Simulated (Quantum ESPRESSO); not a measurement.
## SiC (Moissanite 3C): electronic free energy of the static lattice less the lowest against volume, fitted and tested on a withheld row

System: SiC (Moissanite 3C), 1 Si and 1 C in the cell, space group F-43m. From the study “SiC (Moissanite 3C): the optical phonon under strain”.

Method: DFT PBE, scalar-relativistic, plane waves, GBRV ultrasoft pseudopotentials (Quantum ESPRESSO 7.5). Settings shared by all rows: cutoff 55 Ry, 12×12×12 k-mesh, fixed occupations, SCF threshold 1.00e-12 Ry.

Each row is one run; the cell is scaled evenly and the fractional positions agree within 0.0002.

Computed values, one withheld (times on 4 MPI ranks of Arm Neoverse V1, shared host):

```
volume (Å³/atom)  electronic free energy of the static lattice less the lowest (meV/atom)   time
          9.8618                                                                    27.99  5.1 s
          10.177                                                                     6.72  4.7 s
          10.491                                                                     0.00  5.3 s
          10.806                                                                        ?  4.9 s
          11.121                                                                    22.51  4.6 s
```

Q: What electronic free energy of the static lattice less the lowest should the row at volume = 10.806 Å³/atom hold? Fit a suitable law to the other rows.

**Law.** Energy against volume follows the Birch–Murnaghan form, which is a polynomial in the Eulerian strain: second order (which fixes B′ at 4), a parabola in t = (V/10.491)^(−2/3) − 1. In symbols, E = c0 + c1 t + c2 t², with electronic free energy of the static lattice less the lowest in meV/atom.

**Fit.** Least squares on 4 rows gives c0 = 0.016954, c1 = 6.4818 and c2 = 15636.9.

```
volume (Å³/atom)          t  computed     fit  computed − fit
          9.8618   0.042095     27.99  27.998          -0.008
          10.177   0.020465      6.72   6.699           0.021
          10.491          0      0.00   0.017          -0.017
          11.121  -0.038132     22.51  22.507           0.003
```

The slope vanishes at t = -2.07e-4, so the minimum lies at V = 10.491 × (1 + t)^(−3/2) = 10.49 Å³/atom. There B = V d²E/dV² = (4/9)(1 + t)² (d²E/dt²) / V = 212 GPa.

**Prediction.** At volume = 10.806 Å³/atom, t = -0.019529, so the law predicts 5.854 meV/atom. The computed value is 5.84 meV/atom, 0.014 below the prediction. The row lies between fitted rows, so this is an interpolation.

[Host names and launcher messages were left out of these logs when they were recorded.]

[Logs are printed without paths, hosts, clocks, repeated set-up lines and the standing remarks that a program may print on its own settings, such as how far it seeks lower states.]

[Hosts, paths, dates, database ids (printed as entryN), source tags and the programs' standing remarks are cut or masked in the printed files.]
